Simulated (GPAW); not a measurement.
**GaN: what the settings do to the optical spectrum**

Aim: to see which settings the spectrum of GaN depends on, and what each costs. The cell comes from an older database entry, whose edges can differ from later determinations, mostly by under a per cent.

Method: DFT, LDA, plane-wave PAW (GPAW data sets), scalar-relativistic, RPA, optical limit, in GPAW 26.7.0.

This is a report of a sequence of runs, with most program output left out.

The database entry behind the starting cell differs from later determinations by our own check (about 0.3 % short, ideal inner coordinate), so it need not match the best structure at ambient conditions.

## (1) Set-up

It takes space group P6_3mc (No. 186, hexagonal). The conventional cell has a = 3.180 Å, b = 3.180 Å, c = 5.166 Å, α = 90.00°, β = 90.00°, γ = 120.00°. Nearest to Ga lie 4 N at 1.94 to 1.95 Å. N has 4 Ga at 1.94 to 1.95 Å nearest. Farther neighbours and most contacts between anions are not listed.

## (2) Ground state

First the ground state: is it a metal or has it a gap?

This step: DFT, LDA, plane-wave PAW (GPAW data sets), scalar-relativistic, ground state (GPAW 26.7.0).

gs.py reads:

```python
from ase import Atoms
from ase.dft.bandgap import bandgap
from gpaw import GPAW, PW, FermiDirac

atoms = Atoms(['Ga', 'Ga', 'N', 'N'],
              cell=[[3.179999999980, 0.000000000000, 0.000000000000],
                    [-1.589999999990, 2.753960784017, 0.000000000000],
                    [0.000000000000, 0.000000000000, 5.166000000000]],
              scaled_positions=[[0.666666666667, 0.333333333333, 0.500000000000],
                                [0.333333333333, 0.666666666667, 0.000000000000],
                                [0.666666666667, 0.333333333333, 0.875000000000],
                                [0.333333333333, 0.666666666667, 0.375000000000]],
              pbc=[True, True, True])
atoms.calc = GPAW(mode=PW(450), xc='LDA', kpts={'size': (9, 9, 5), 'gamma': True},
                  occupations=FermiDirac(0.05), maxiter=150, txt='gs.txt')
print('energy (eV)', atoms.get_potential_energy())
print('Fermi level (eV)', atoms.calc.get_fermi_level())
print('valence electrons', atoms.calc.get_number_of_electrons())
print('gap (eV)', bandgap(atoms.calc, output=None)[0])
print('direct gap (eV)', bandgap(atoms.calc, direct=True, output=None)[0])
atoms.calc.write('gs.gpw')
```

Run with:

```console
OMP_NUM_THREADS=1 python gs.py
```

Elapsed: 8.7 s, on 1 thread of Arm Neoverse V2, shared host; peak memory 0.15 GiB.

Read-outs, printed or worked out from the files:

```
energy                 : -25.54 eV
Fermi energy           : 7.160 eV
gap on the k-mesh      : 1.965 eV
direct gap on the mesh : 1.965 eV
electrons              : 16
```

There is a gap, 1.97 eV on this mesh (points off the mesh can give less), so no carriers' term is needed.

## (3) Bands for the response

At the fixed density, many empty bands are solved on the mesh of the response, since the spectrum sums over them.

This step: DFT, LDA, plane-wave PAW (GPAW data sets), scalar-relativistic, bands at fixed density (GPAW 26.7.0).

nscf.py reads:

```python
from ase.dft.bandgap import bandgap
from gpaw import GPAW, FermiDirac

calc = GPAW('gs.gpw').fixed_density(kpts={'size': (12, 12, 6), 'gamma': True}, nbands=38, convergence={'bands': 32},
                                    occupations=FermiDirac(0.001), txt='nscf.txt')
print('gap (eV)', bandgap(calc, output=None)[0])
print('direct gap (eV)', bandgap(calc, direct=True, output=None)[0])
print('top band over the Fermi level (eV)', min(calc.get_eigenvalues(kpt=k)[31] for k in range(len(calc.get_ibz_k_points()))) - calc.get_fermi_level())
calc.write('full.gpw', mode='all')
```

Run with:

```console
OMP_NUM_THREADS=1 python nscf.py
```

Wall time 48 s (1 thread); peak memory 0.22 GiB.

## (4) Dielectric function, RPA

Local fields let the induced charge screen the field inside the cell, which as a rule lowers ε, most along directions where the density is uneven.

This step: DFT, LDA, plane-wave PAW (GPAW data sets), scalar-relativistic, RPA, optical limit (GPAW 26.7.0).

df.py reads:

```python
from gpaw.response.df import DielectricFunction

df = DielectricFunction('full.gpw', frequencies={'type': 'nonlinear', 'domega0': 0.03, 'omega2': 8},
                        ecut=50,
                        eta=0.15,
                        nbands=32,
                        txt='df.txt')
for direction in ['x', 'z']:
    df.get_dielectric_function(xc='RPA', direction=direction, filename=f'df_{direction}.csv')
```

Run with:

```console
OMP_NUM_THREADS=1 python df.py
```

Elapsed: 6.4 s, on 1 thread; peak memory 0.22 GiB.

This step gave:

| Quantity | Value |
| --- | --- |
| electronic dielectric constant ε∞, mean over x, y and z (by symmetry where fewer were run) | 5.756 |
| main peak of Im epsilon, first axis | 6.308 eV |

The Im ε has structure finer than the step of the table below, so its rows give means over 0.5 eV, whole bins alone (the curve runs from 0 to 19.9 eV). Peaks (eV: height): E ∥ x 6.28: 8.03, 11.63: 5.29; E ∥ z 2.66: 2.35, 5.82: 10.7, 6.49: 9.06, 7.50: 9.15, 10.81: 6.49.

Values under the direct gap are tails of Lorentzian lines. Table of Im ε by photon energy; means over each step:

| photon energy (eV) | E ∥ x | E ∥ z |
| --- | --- | --- |
| 0.5 | 0.0254 | 0.0266 |
| 1.0 | 0.0616 | 0.0640 |
| 1.5 | 0.170 | 0.166 |
| 2.0 | 0.620 | 0.673 |
| 2.5 | 1.05 | 1.35 |
| 3.0 | 1.46 | 1.12 |
| 3.5 | 1.60 | 1.82 |
| 4.0 | 2.00 | 2.22 |
| 4.5 | 2.02 | 2.10 |
| 5.0 | 3.41 | 3.42 |
| 5.5 | 5.09 | 5.07 |
| 6.0 | 6.53 | 8.32 |
| 6.5 | 7.20 | 8.07 |
| 7.0 | 6.65 | 6.56 |
| 7.5 | 6.59 | 7.86 |
| 8.0 | 6.49 | 4.98 |
| 8.5 | 5.71 | 4.20 |
| 9.0 | 5.04 | 3.87 |
| 9.5 | 4.40 | 3.93 |
| 10.0 | 4.00 | 3.71 |
| 10.5 | 3.87 | 4.23 |
| 11.0 | 4.39 | 6.07 |
| 11.5 | 5.19 | 6.32 |
| 12.0 | 4.66 | 5.16 |
| 12.5 | 3.88 | 3.43 |
| 13.0 | 3.05 | 2.41 |
| 13.5 | 2.22 | 2.05 |
| 14.0 | 2.27 | 1.82 |
| 14.5 | 1.85 | 1.89 |
| 15.0 | 1.43 | 1.60 |
| 15.5 | 1.35 | 1.53 |
| 16.0 | 1.03 | 1.17 |
| 16.5 | 0.965 | 0.882 |
| 17.0 | 0.911 | 0.750 |
| 17.5 | 0.687 | 0.613 |
| 18.0 | 0.579 | 0.567 |
| 18.5 | 0.500 | 0.511 |
| 19.0 | 0.490 | 0.458 |
| 19.5 | 0.488 | 0.494 |

## (5) Tetrahedron sum

Another way to do the sum over the zone.

df.py: that of step 4 with these lines changed.

```diff
@@ -6,4 +6,5 @@
                         nbands=32,
+                        integrationmode='tetrahedron integration',
                         txt='df.txt')
-for direction in ['x', 'z']:
+for direction in ['x']:
     df.get_dielectric_function(xc='RPA', direction=direction, filename=f'df_{direction}.csv')
```

Run with:

```console
OMP_NUM_THREADS=1 python df.py
```

The job ended after 9.4 s (1 thread; peak memory 0.23 GiB).

Numbers from this step:

| Quantity | Value |
| --- | --- |
| electronic dielectric constant ε∞ along x | 5.258 |
| main peak of Im epsilon, first axis | 6.803 eV |

The tetrahedron sum gives smoother curves; where it departs from the point sum, at least one of the two isn't converged on this mesh.

The runs together. The Im ε by photon energy; read off at these points:

| photon energy (eV) | base run | tetrahedron sum |
| --- | --- | --- |
| 0.00 | 0 | 0 |
| 0.50 | 0.0250 | 0.0159 |
| 1.00 | 0.0599 | 0.0343 |
| 1.50 | 0.149 | 0.0593 |
| 2.00 | 0.827 | 0.102 |
| 2.50 | 1.02 | 0.235 |
| 3.00 | 1.14 | 1.01 |
| 3.50 | 1.47 | 1.63 |
| 4.00 | 2.23 | 1.99 |
| 4.50 | 1.86 | 2.33 |
| 5.00 | 3.65 | 3.01 |
| 5.50 | 5.03 | 4.44 |
| 5.82 | 6.75 | 5.39 |
| 6.00 | 5.87 | 5.56 |
| 6.28 | 8.02 | 5.80 |
| 6.50 | 7.27 | 6.14 |
| 6.82 | 6.43 | 6.60 |
| 7.00 | 6.64 | 6.34 |
| 7.50 | 6.51 | 6.09 |
| 8.00 | 6.70 | 5.91 |
| 8.50 | 5.75 | 5.19 |
| 8.64 | 6.13 | 5.13 |
| 9.00 | 5.15 | 5.46 |
| 9.50 | 4.63 | 4.81 |
| 10.00 | 4.02 | 3.79 |
| 10.50 | 3.78 | 3.53 |
| 11.00 | 4.21 | 4.43 |
| 11.50 | 5.25 | 5.46 |
| 11.63 | 5.29 | 5.40 |
| 12.00 | 4.72 | 4.85 |
| 12.50 | 3.89 | 3.92 |
| 13.00 | 3.00 | 2.91 |
| 13.50 | 2.18 | 2.35 |
| 14.00 | 2.33 | 2.28 |
| 14.50 | 1.89 | 1.91 |
| 15.00 | 1.43 | 1.58 |
| 15.50 | 1.40 | 1.36 |
| 16.00 | 1.02 | 1.11 |
| 16.50 | 0.979 | 1.03 |
| 17.00 | 0.923 | 0.968 |
| 17.50 | 0.663 | 0.724 |
| 18.00 | 0.576 | 0.616 |
| 18.50 | 0.496 | 0.557 |
| 19.00 | 0.481 | 0.494 |
| 19.50 | 0.484 | 0.497 |

ε∞ along x goes from 5.71 to 5.26 and the main peak goes from 6.31 to 6.80 eV, at about the same cost with the bands' step included (this step alone took 9.4 s, against 6.4 s). The two runs hold different numbers of directions, so their times don't compare closely.

## (6) Bootstrap kernel with scissors of 1 eV

The bootstrap kernel takes its long-range strength from the dielectric function itself, with no typed parameter.

This step: DFT, LDA, plane-wave PAW (GPAW data sets), scalar-relativistic, linear-response TDDFT with the bootstrap kernel, optical limit (GPAW 26.7.0).

df.py reads:

```python
from gpaw.response.df import DielectricFunction

df = DielectricFunction('full.gpw', frequencies={'type': 'nonlinear', 'domega0': 0.03, 'omega2': 8},
                        ecut=50,
                        eta=0.15,
                        nbands=32,
                        eshift=1,
                        txt='df.txt')
for direction in ['x']:
    df.get_dielectric_function(xc='Bootstrap', direction=direction, filename=f'df_{direction}.csv')
```

Run with:

```console
OMP_NUM_THREADS=1 python df.py
```

The job ended after 6.3 s (1 thread; peak memory 0.22 GiB).

Read-outs, printed or worked out from the files:

| Item | Value |
| --- | --- |
| electronic dielectric constant ε∞ along x | 5.893 |
| main peak of Im epsilon, first axis | 7.231 eV |

The Im ε has structure finer than the step of the table below, so its rows give means over 0.5 eV, whole bins alone (the curve runs from 0 to 19.9 eV). Peaks (eV: height): base run 6.28: 8.03, 11.63: 5.29; bootstrap kernel with scissors of 1 eV 4.20: 3.55, 6.71: 10.3, 7.21: 10.5, 12.34: 4.82.

The runs together. Im ε against photon energy; means over each step:

| photon energy (eV) | base run | bootstrap kernel with scissors of 1 eV |
| --- | --- | --- |
| 0.5 | 0.0254 | 0.0179 |
| 1.0 | 0.0616 | 0.0385 |
| 1.5 | 0.170 | 0.0663 |
| 2.0 | 0.620 | 0.115 |
| 2.5 | 1.05 | 0.283 |
| 3.0 | 1.46 | 0.982 |
| 3.5 | 1.60 | 1.71 |
| 4.0 | 2.00 | 2.36 |
| 4.5 | 2.02 | 2.48 |
| 5.0 | 3.41 | 3.24 |
| 5.5 | 5.09 | 3.44 |
| 6.0 | 6.53 | 5.99 |
| 6.5 | 7.20 | 8.83 |
| 7.0 | 6.65 | 9.39 |
| 7.5 | 6.59 | 8.47 |
| 8.0 | 6.49 | 7.54 |
| 8.5 | 5.71 | 7.02 |
| 9.0 | 5.04 | 6.23 |
| 9.5 | 4.40 | 5.50 |
| 10.0 | 4.00 | 4.51 |
| 10.5 | 3.87 | 4.15 |
| 11.0 | 4.39 | 3.72 |
| 11.5 | 5.19 | 3.77 |
| 12.0 | 4.66 | 4.27 |
| 12.5 | 3.88 | 4.70 |
| 13.0 | 3.05 | 3.84 |
| 13.5 | 2.22 | 3.14 |
| 14.0 | 2.27 | 2.40 |
| 14.5 | 1.85 | 1.82 |
| 15.0 | 1.43 | 1.89 |
| 15.5 | 1.35 | 1.52 |
| 16.0 | 1.03 | 1.20 |
| 16.5 | 0.965 | 1.14 |
| 17.0 | 0.911 | 0.881 |
| 17.5 | 0.687 | 0.842 |
| 18.0 | 0.579 | 0.795 |
| 18.5 | 0.500 | 0.603 |
| 19.0 | 0.490 | 0.514 |
| 19.5 | 0.488 | 0.451 |

ε∞ along x goes from 5.71 to 5.89 and the main peak goes from 6.31 to 7.23 eV, at about the same cost with the bands' step included (this step alone took 6.3 s, against 6.4 s). Kernel and scissors change together here, so their effects are mixed. The two runs hold different numbers of directions, so their times don't compare closely.

## (7) Broadening, 0.3 eV

Only the lines' width or shape changes, not the transitions.

This step: DFT, LDA, plane-wave PAW (GPAW data sets), scalar-relativistic, RPA, optical limit (GPAW 26.7.0).

df.py reads:

```python
from gpaw.response.df import DielectricFunction

df = DielectricFunction('full.gpw', frequencies={'type': 'nonlinear', 'domega0': 0.03, 'omega2': 8},
                        ecut=50,
                        eta=0.3,
                        nbands=32,
                        txt='df.txt')
for direction in ['x']:
    df.get_dielectric_function(xc='RPA', direction=direction, filename=f'df_{direction}.csv')
```

Run with:

```console
OMP_NUM_THREADS=1 python df.py
```

Wall time 6.3 s (1 thread); peak memory 0.22 GiB.

This step gave:

| Item | Value |
| --- | --- |
| electronic dielectric constant ε∞ along x | 5.704 |
| main peak of Im epsilon, first axis | 6.356 eV |

The Im ε has structure finer than the step of the table below, so its rows give means over 1 eV, whole bins alone (the curve runs from 0 to 19.9 eV). Peaks (eV: height): base run 6.3: 8.03, 11.6: 5.29; broadening, 0.3 eV 6.3: 6.86, 11.6: 4.87.

The runs together. The Im ε by photon energy; means over each step:

| photon energy (eV) | base run | broadening, 0.3 eV |
| --- | --- | --- |
| 1 | 0.0677 | 0.129 |
| 2 | 0.529 | 0.617 |
| 3 | 1.54 | 1.46 |
| 4 | 1.83 | 1.95 |
| 5 | 3.28 | 3.41 |
| 6 | 6.70 | 6.14 |
| 7 | 6.59 | 6.40 |
| 8 | 6.29 | 6.06 |
| 9 | 5.09 | 4.99 |
| 10 | 4.08 | 4.11 |
| 11 | 4.46 | 4.36 |
| 12 | 4.65 | 4.41 |
| 13 | 3.02 | 3.03 |
| 14 | 2.18 | 2.18 |
| 15 | 1.48 | 1.54 |
| 16 | 1.08 | 1.13 |
| 17 | 0.882 | 0.895 |
| 18 | 0.577 | 0.621 |
| 19 | 0.494 | 0.519 |

ε∞ along x hardly moves (5.714 to 5.704) and the main peak goes from 6.31 to 6.36 eV, at about the same cost with the bands' step included (this step alone took 6.3 s, against 6.4 s). The two runs hold different numbers of directions, so their times don't compare closely.

## (8) Cost and result

Times include the step that made the bands; memory is that of the last step alone.

Times are for 1 thread of Arm Neoverse V2, shared host. Results by setting:

| no. | run | electronic dielectric constant ε∞ along x | main peak of Im epsilon, first axis (eV) | time | memory (GiB) |
| --- | --- | --- | --- | --- | --- |
| 1 | dielectric function, RPA | 5.714 | 6.308 | 54 s | 0.22 |
| 2 | tetrahedron sum | 5.258 | 6.803 | 57 s | 0.23 |
| 3 | bootstrap kernel with scissors of 1 eV | 5.893 | 7.231 | 54 s | 0.22 |
| 4 | broadening, 0.3 eV | 5.704 | 6.356 | 54 s | 0.22 |

## (9) What came out

```json
{
  "electronic dielectric constant ε∞, mean over x, y and z (by symmetry where fewer were run) (RPA)": "5.76",
  "main peak of Im epsilon, first axis": "6.31 eV"
}
```

In words: ε∞ moves most in “tetrahedron sum, E ∥ x” (-8 %) and “bootstrap kernel with scissors of 1 eV, E ∥ x” (+3 %). It changes by under 1 % in “broadening, 0.3 eV, E ∥ x”. On the mesh the gap is 1.97 eV and the least direct gap 1.97 eV. Across the runs of step 8 the electronic dielectric constant ε∞ along x runs from 5.26 (tetrahedron sum) to 5.89 (bootstrap kernel with scissors of 1 eV). In the base spectrum excitons and phonon-assisted transitions are missing; LDA gaps are as a rule too small, which pulls the onset down and ε∞ up. Long-range and bootstrap kernels model the attraction of electron and hole only roughly. The sum runs over mesh points, so small or evenly spaced maxima can still be ripples of the mesh.

[Machine, clock and banner lines and Python warnings are left out of the logs.]

[Logs are printed without paths, hosts, clocks, repeated set-up lines and the standing remarks that a program may print on its own settings, such as how far it seeks lower states.]

[Hosts, paths, dates, database ids (printed as entryN), source tags and the programs' standing remarks are cut or masked in the printed files.]
